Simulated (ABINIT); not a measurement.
# NaMgF3 (Pm-3m): changed settings of a GW run in ABINIT, part 2 of 2

Aim: change inputs of a GW run on NaMgF3 (Pm-3m) and see what moves.

ABINIT 10.8.3.22 (patched build); LDA and many-body steps on it, plane waves. Known limits of the many-body steps: not at the basis limit; coarse k mesh.

So far. Step 4 (Broadening of the poles): Against G0W0 in ABINIT (2×2×2 mesh, 40 bands, screening to 87.1 eV, Godby-Needs plasmon pole), the gap moves by +0.000 eV. Step 5 (No symmetry in the self-energy): Against G0W0 in ABINIT (2×2×2 mesh, 40 bands, screening to 87.1 eV, Godby-Needs plasmon pole), the gap moves by −0.001 eV.

### 6. Exchange cutoff

Level of this step: G0W0 on LDA, plane waves, norm-conserving pseudopotentials (ABINIT).

Contents of run.abi:

```
acell 3*1.0 Angstrom
rprim 
  3.950839000000 0.000000000000 0.000000000000
  0.000000000000 3.950839000000 0.000000000000
  0.000000000000 0.000000000000 3.950839000000
ntypat 3
znucl 11 12 9
natom 5
typat 1 2 3 3 3
xred 
  0.000000000000 0.000000000000 0.000000000000
  0.500000000000 0.500000000000 0.500000000000
  0.500000000000 0.500000000000 0.000000000000
  0.500000000000 0.000000000000 0.500000000000
  0.000000000000 0.500000000000 0.500000000000
pp_dirpath "pseudos"
pseudos "Na.upf, Mg.upf, F.upf"
ecut 38
ngkpt 2 2 2
nshiftk 1
shiftk 0 0 0
kptopt 1
chksymbreak 0
istwfk *1
occopt 1
irdwfk 1
optdriver 4
nband 40
gwcalctyp 0
ecutsigx 76
symsigma 1
nkptgw 2
kptgw 
  0.5000000000 0.5000000000 0.5000000000
  0.0000000000 0.0000000000 0.0000000000
bdgw 
  18 24
  18 22
ecuteps 3.2
irdscr 1
ppmodel 1
indata_prefix "in"
outdata_prefix "out"
tmpdata_prefix "tmp"
```

Started as:

```sh
$ abinit run.abi > log
```

Output:

```text
.Version 10.8.3.22 of ABINIT. v10.8.2 released Aug 2026.

 Symmetries : space group Pm -3 m (#221); Bravais cP (primitive cubic)
[... echo of the input left out ...]
== DATASET  1 ==================================================================
-   mpi_nproc: 1, omp_nthreads: -1 (-1 if OMP is not activated)

--- !DatasetInfo
iteration_state: {dtset: 1, }
dimensions: {natom: 5, nkpt: 4, mband: 40, nsppol: 1, nspinor: 1, nspden: 1, mpw: 4700, }
cutoff_energies: {ecut:  38.0, pawecutdg:  -1.0, }
electrons: {nelect:   4.00000000E+01, charge:   0.00000000E+00, occopt:   1.00000000E+00, tsmear:   1.00000000E-02, }

 SIGMA: Calculation of the GW corrections

 Based on a program developped by R.W. Godby, V. Olevano, G. Onida, and L. Reining.
 Incorporated in ABINIT by V. Olevano, G.-M. Rignanese, and M. Torrent.
.Using double precision arithmetic ; gwpc =  8

[... cell and pseudopotentials left out ...]
--------------------------------------------------------------------------------

 ==== K-mesh for the wavefunctions ====
 Number of points in the irreducible wedge :     4
[... list of points left out ...]
 Together with 48 symmetry operations and time-reversal symmetry
 yields     8 points in the full Brillouin Zone.

 ==== Q-mesh for screening function ====
 Number of points in the irreducible wedge :     4
[... list of points left out ...]
 Together with 48 symmetry operations and time-reversal symmetry
 yields     8 points in the full Brillouin Zone.

 vcoul_init : cutoff-mode = AUXILIARY_FUNCTION
 q-points for optical limit:   1
     1)      0.000010    0.000020    0.000030
 setmesh: FFT mesh size selected  =    50x   50x   50
          total number of points  =       125000

 Number of electrons calculated from density =   40.0000; Expected =   40.0000
[...]
number of omega for Sigma on real axis              0
 max omega for Sigma on real axis  [eV]           0.00
 zcut for avoiding poles [eV]                     0.10

 EPSILON^-1 parameters (SCR file):
 dimension of the eps^-1 matrix on file            123
 dimension of the eps^-1 matrix used               123
 number of plane-waves for wavefunctions          4697
 number of bands                                    40
 number of q-points in IBZ                           4
 number of frequencies                               2
 number of real frequencies                          1
 number of imag frequencies                          1

 matrix elements of self-energy operator (all in [eV])

 Perturbative Calculation

--- !SelfEnergy_ee
iteration_state: {dtset: 1, }
kpoint     : [   0.500,    0.500,    0.500, ]
spin       : 1
KS_gap     :    9.965
QP_gap     :   15.089
Delta_QP_KS:    5.123
data: !SigmaeeData |
     Band     E0 <VxcDFT>   SigX SigC(E0)      Z dSigC/dE  Sig(E)    E-E0       E
       18  -1.120 -22.707 -30.262   4.813   0.815  -0.226 -24.943  -2.236  -3.356
       19  -1.120 -22.707 -30.262   4.813   0.815  -0.226 -24.943  -2.236  -3.356
       20  -1.120 -22.707 -30.262   4.813   0.815  -0.226 -24.943  -2.236  -3.356
[...]
--- !SelfEnergy_ee
iteration_state: {dtset: 1, }
kpoint     : [   0.000,    0.000,    0.000, ]
spin       : 1
KS_gap     :    6.107
QP_gap     :   10.959
Delta_QP_KS:    4.852
data: !SigmaeeData |
     Band     E0 <VxcDFT>   SigX SigC(E0)      Z dSigC/dE  Sig(E)    E-E0       E
[...]
21   4.530 -10.163  -5.208  -2.083   0.901  -0.110  -7.576   2.587   7.117
       22  11.776 -12.005  -5.504  -2.366   0.900  -0.111  -8.284   3.721  15.497

== END DATASET(S) ==============================================================
================================================================================

 -outvars: echo values of variables after computation  --------
           etotal      0.0000000000E+00
            nband          40
             nkpt           4
          spgroup         221
 [... the other variables as echoed above ...]

 Calculation completed.
```

Wall time 6 s (1 MPI rank of Arm Neoverse V2, shared host); peak memory 0.35 GiB.

Numbers from this step:

* G0W0 gap on the points computed: 10.47 eV
* starting gap on the mesh: 5.650 eV
* k of the valence top: 0.5, 0.5, 0.5
* k of the conduction bottom: 0, 0, 0
* Z at the valence top: 0.815
* Z at the conduction bottom: 0.901
* least direct G0W0 gap on the computed points: 10.96 eV

### 7. Scissors in G

run.abi: that of step 6 with these lines changed.

```diff
@@ -29,3 +29,3 @@
 gwcalctyp 0
-ecutsigx 76
+ecutsigx 38
 symsigma 1
@@ -41,2 +41,3 @@
 ppmodel 1
+mbpt_sciss 1.0 eV
 indata_prefix "in"
```

Started as:

```sh
$ abinit run.abi > log
```

Output:

```text
.Version 10.8.3.22 of ABINIT. v10.8.2 released Aug 2026.

 Symmetries : space group Pm -3 m (#221); Bravais cP (primitive cubic)
[... echo of the input left out ...]
== DATASET  1 ==================================================================
-   mpi_nproc: 1, omp_nthreads: -1 (-1 if OMP is not activated)

--- !DatasetInfo
iteration_state: {dtset: 1, }
dimensions: {natom: 5, nkpt: 4, mband: 40, nsppol: 1, nspinor: 1, nspden: 1, mpw: 4700, }
cutoff_energies: {ecut:  38.0, pawecutdg:  -1.0, }
electrons: {nelect:   4.00000000E+01, charge:   0.00000000E+00, occopt:   1.00000000E+00, tsmear:   1.00000000E-02, }

 SIGMA: Calculation of the GW corrections

 Based on a program developped by R.W. Godby, V. Olevano, G. Onida, and L. Reining.
 Incorporated in ABINIT by V. Olevano, G.-M. Rignanese, and M. Torrent.
.Using double precision arithmetic ; gwpc =  8

[... cell and pseudopotentials left out ...]
--------------------------------------------------------------------------------

 ==== K-mesh for the wavefunctions ====
 Number of points in the irreducible wedge :     4
[... list of points left out ...]
 Together with 48 symmetry operations and time-reversal symmetry
 yields     8 points in the full Brillouin Zone.

 ==== Q-mesh for screening function ====
 Number of points in the irreducible wedge :     4
[... list of points left out ...]
 Together with 48 symmetry operations and time-reversal symmetry
 yields     8 points in the full Brillouin Zone.

 vcoul_init : cutoff-mode = AUXILIARY_FUNCTION
 q-points for optical limit:   1
     1)      0.000010    0.000020    0.000030
 setmesh: FFT mesh size selected  =    45x   45x   45
          total number of points  =        91125

 Number of electrons calculated from density =   40.0000; Expected =   40.0000
[...]
max omega for Sigma on real axis  [eV]           0.00
 zcut for avoiding poles [eV]                     0.10
 scissor energy [eV]                              1.00

 EPSILON^-1 parameters (SCR file):
 dimension of the eps^-1 matrix on file            123
 dimension of the eps^-1 matrix used               123
 number of plane-waves for wavefunctions          4697
 number of bands                                    40
 number of q-points in IBZ                           4
 number of frequencies                               2
 number of real frequencies                          1
 number of imag frequencies                          1

 matrix elements of self-energy operator (all in [eV])

 Perturbative Calculation

--- !SelfEnergy_ee
iteration_state: {dtset: 1, }
kpoint     : [   0.500,    0.500,    0.500, ]
spin       : 1
KS_gap     :    9.965
QP_gap     :   15.166
Delta_QP_KS:    5.201
data: !SigmaeeData |
     Band     E0 <VxcDFT>   SigX SigC(E0)      Z dSigC/dE  Sig(E)    E-E0       E
       18  -1.120 -22.707 -30.255   4.825   0.816  -0.226 -24.929  -2.222  -3.342
       19  -1.120 -22.707 -30.255   4.825   0.816  -0.226 -24.929  -2.222  -3.342
       20  -1.120 -22.707 -30.255   4.825   0.816  -0.226 -24.929  -2.222  -3.342
[...]
--- !SelfEnergy_ee
iteration_state: {dtset: 1, }
kpoint     : [   0.000,    0.000,    0.000, ]
spin       : 1
KS_gap     :    6.107
QP_gap     :   11.037
Delta_QP_KS:    4.930
data: !SigmaeeData |
     Band     E0 <VxcDFT>   SigX SigC(E0)      Z dSigC/dE  Sig(E)    E-E0       E
[...]
21   4.530 -10.163  -5.208  -2.092   0.901  -0.110  -7.484   2.679   7.209
       22  11.776 -12.005  -5.502  -2.371   0.900  -0.111  -8.186   3.819  15.595

== END DATASET(S) ==============================================================
================================================================================

 -outvars: echo values of variables after computation  --------
           etotal      0.0000000000E+00
            nband          40
             nkpt           4
          spgroup         221
 [... the other variables as echoed above ...]

 Calculation completed.
```

Wall time 4.7 s (1 MPI rank); peak memory 0.25 GiB.

This step gave:

```yaml
g0w0_gap_on_the_points_computed: 10.55 eV
starting_gap_on_the_mesh: 5.650 eV
k_of_the_valence_top: 0.5, 0.5, 0.5
k_of_the_conduction_bottom: 0, 0, 0
z_at_the_valence_top: 0.816
z_at_the_conduction_bottom: 0.901
least_direct_g0w0_gap_on_the_computed_points: 11.04 eV
```

### 8. Point off the mesh

run.abi: that of step 7 with these lines changed.

```diff
@@ -31,9 +31,7 @@
 symsigma 1
-nkptgw 2
+nkptgw 1
 kptgw 
-  0.5000000000 0.5000000000 0.5000000000
-  0.0000000000 0.0000000000 0.0000000000
+  0.137 0.291 0
 bdgw 
-  18 24
-  18 22
+  20 21
 ecuteps 3.2
@@ -41,3 +39,2 @@
 ppmodel 1
-mbpt_sciss 1.0 eV
 indata_prefix "in"
```

Started as:

```sh
$ abinit run.abi > log
```

Output:

```text
.Version 10.8.3.22 of ABINIT. v10.8.2 released Aug 2026.

 Symmetries : space group Pm -3 m (#221); Bravais cP (primitive cubic)
================================================================================
 Values of the parameters that define the memory need of the present run
     intxc =       0    ionmov =       0      iscf =       7    lmnmax =       5
     lnmax =       5     mgfft =      45  mpssoang =       3    mqgrid =    3001
     natom =       5  nloc_mem =       1    nspden =       1   nspinor =       1
    nsppol =       1      nsym =      48    n1xccc =    2501    ntypat =       3
    occopt =       1   xclevel =       1
-    mband =          40        mffmem =           1         mkmem =           4
       mpw =        4700          nfft =       91125          nkpt =           4
================================================================================
  Rough estimation (10% accuracy) of disk space for files :
================================================================================

--------------------------------------------------------------------------------
------------- Echo of variables that govern the present computation ------------
--------------------------------------------------------------------------------
 -outvars: echo values of preprocessed input variables --------
            acell      1.8897261259E+00  1.8897261259E+00  1.8897261259E+00 Bohr

             bdgw          20      21
      chksymbreak           0
             ecut      3.80000000E+01 Hartree
          ecuteps      3.20000000E+00 Hartree
         ecutsigx      3.80000000E+01 Hartree
          ecutwfn      3.80000000E+01 Hartree
-          fftalg         112
           irdscr           1
           irdwfk           1

              ixc       -1012
[...]
- 11.00000   9.00000  180309                  znucl, zion, pspdat
12 -1012 1 -1 1968                            pspcod,pspxc,lmax,lloc,mmax
     nproj     2     2     0
  pspatm : epsatm=    9.37365322
         --- l  ekb(1:nproj) -->
[...]
pspatm: atomic psp has been read  and splines computed

- Mg Generated using ONCVPSP code by D. R. Hamann
- 12.00000  10.00000  180309                  znucl, zion, pspdat
12 -1012 1 -1 1510                            pspcod,pspxc,lmax,lloc,mmax
     nproj     2     2     0
  pspatm : epsatm=    9.23542517
         --- l  ekb(1:nproj) -->
[...]
pspatm: atomic psp has been read  and splines computed

- F Generated using ONCVPSP code by D. R. Hamann
-  9.00000   7.00000  201202                  znucl, zion, pspdat
12 -1012 2 -1 824                             pspcod,pspxc,lmax,lloc,mmax
     nproj     2     2     1
  pspatm : epsatm=    4.94580260
         --- l  ekb(1:nproj) -->
             0    6.487052    1.061847
             1   -4.029087   -1.312559
             2   -2.364936
 pspatm: atomic psp has been read  and splines computed

   1.33785945E+03                                ecore*ucvol(ha*bohr**3)
--------------------------------------------------------------------------------

 ==== K-mesh for the wavefunctions ====
 Number of points in the irreducible wedge :     4
 Reduced coordinates and weights :

     1)     0.00000000E+00  0.00000000E+00  0.00000000E+00       0.12500
     2)     5.00000000E-01  0.00000000E+00  0.00000000E+00       0.37500
     3)     5.00000000E-01  5.00000000E-01  0.00000000E+00       0.37500
     4)     5.00000000E-01  5.00000000E-01  5.00000000E-01       0.12500

 Together with 48 symmetry operations and time-reversal symmetry
 yields     8 points in the full Brillouin Zone.

--- !ERROR
message: |
    k-point [ 1.3700E-01,  2.9100E-01,  0.0000E+00]  not in the list of k points treated in the preparatory SCF run.
     Change kptgw, or shiftk of previous run.

--- from the log ---
k-point [ 1.3700E-01,  2.9100E-01,  0.0000E+00]  not in the list of k points treated in the preparatory SCF run.
     Change kptgw, or shiftk of previous run.
```

Run time: 1.6 s. Hardware: 1 MPI rank; peak memory 0.05 GiB.

The run stopped with an error after 1.6 s.

The program's words: k-point [ 1.3700E-01,  2.9100E-01,  0.0000E+00]  not in the list of k points treated in the preparatory SCF run. Change kptgw, or shiftk of previous run.

The fault put into this input: point off the mesh.

### 9. Side by side

Times are wall times on 1 MPI rank of Arm Neoverse V2, shared host, good to a factor of about two. A run's time includes the screening step that it read.

```csv
run,mesh,bands,screening cutoff (eV),DFT gap (eV),gap on the mesh (eV),direct (eV),ε∞ used,time
base,2×2×2,40,87.1,5.650,10.469,10.954,1.90,11 s
broadening of the poles,2×2×2,40,87.1,5.650,10.469,10.954,1.90,11 s
no symmetry in the self-energy,2×2×2,40,87.1,5.650,10.468,10.953,1.90,14 s
exchange cutoff,2×2×2,40,87.1,5.650,10.473,10.958,1.90,13 s
scissors in G,2×2×2,40,87.1,5.650,10.551,11.037,1.90,11 s
```

### 10. What came out

```
base                           : 10.469 eV
broadening of the poles        : 10.469 eV
no symmetry in the self-energy : 10.468 eV
exchange cutoff                : 10.473 eV
scissors in G                  : 10.551 eV
known limits                   : not at the basis limit; coarse k mesh
```

**Reading.** Broadening of the poles: no change against base (keys changed: zcut). No symmetry in the self-energy: −0.001 eV against base (keys changed: symsigma). Exchange cutoff: +0.004 eV against base (keys changed: ecutsigx). Scissors in G: +0.082 eV against base (keys changed: mbpt_sciss). Bands and cutoff are finite, so the gap is not at the basis limit. The miss can reach some tenths of an eV and take either sign; the mesh is an error of its own. In the G0W0 runs levels were corrected at 2 k points alone, so a gap called «on the mesh» is the least over those, and an edge elsewhere would be missed. The 2×2×2 mesh is coarse for this cell, which bears on the long-range parts of exchange and screening. This is the ideal cubic cell; many perovskites, halides above all, are cubic only on average, and local tilts or off-centring can widen the gap.

[Paths, hosts, dates, memory and timing lines, banners, echoed tables and standing remarks are left out of the program output.]

[Logs are printed without paths, hosts, clocks, repeated set-up lines and the standing remarks that a program may print on its own settings, such as how far it seeks lower states.]

[Runs of the session that timed out or met a known fault of the program may be left out.]

[Hosts, paths, dates, database ids (printed as entryN), source tags and the programs' standing remarks are cut or masked in the printed files.]

[G0W0 gaps are taken among the corrected bands and points alone; a level outside them can change the order at an edge.]

[Where the unnamed code stands beside ABINIT at settings called matched, ABINIT's density can come from a denser mesh and the files from another edition; pairs whose starting gaps differed by over 0.03 eV were left out, so agreement reads better than it is.]
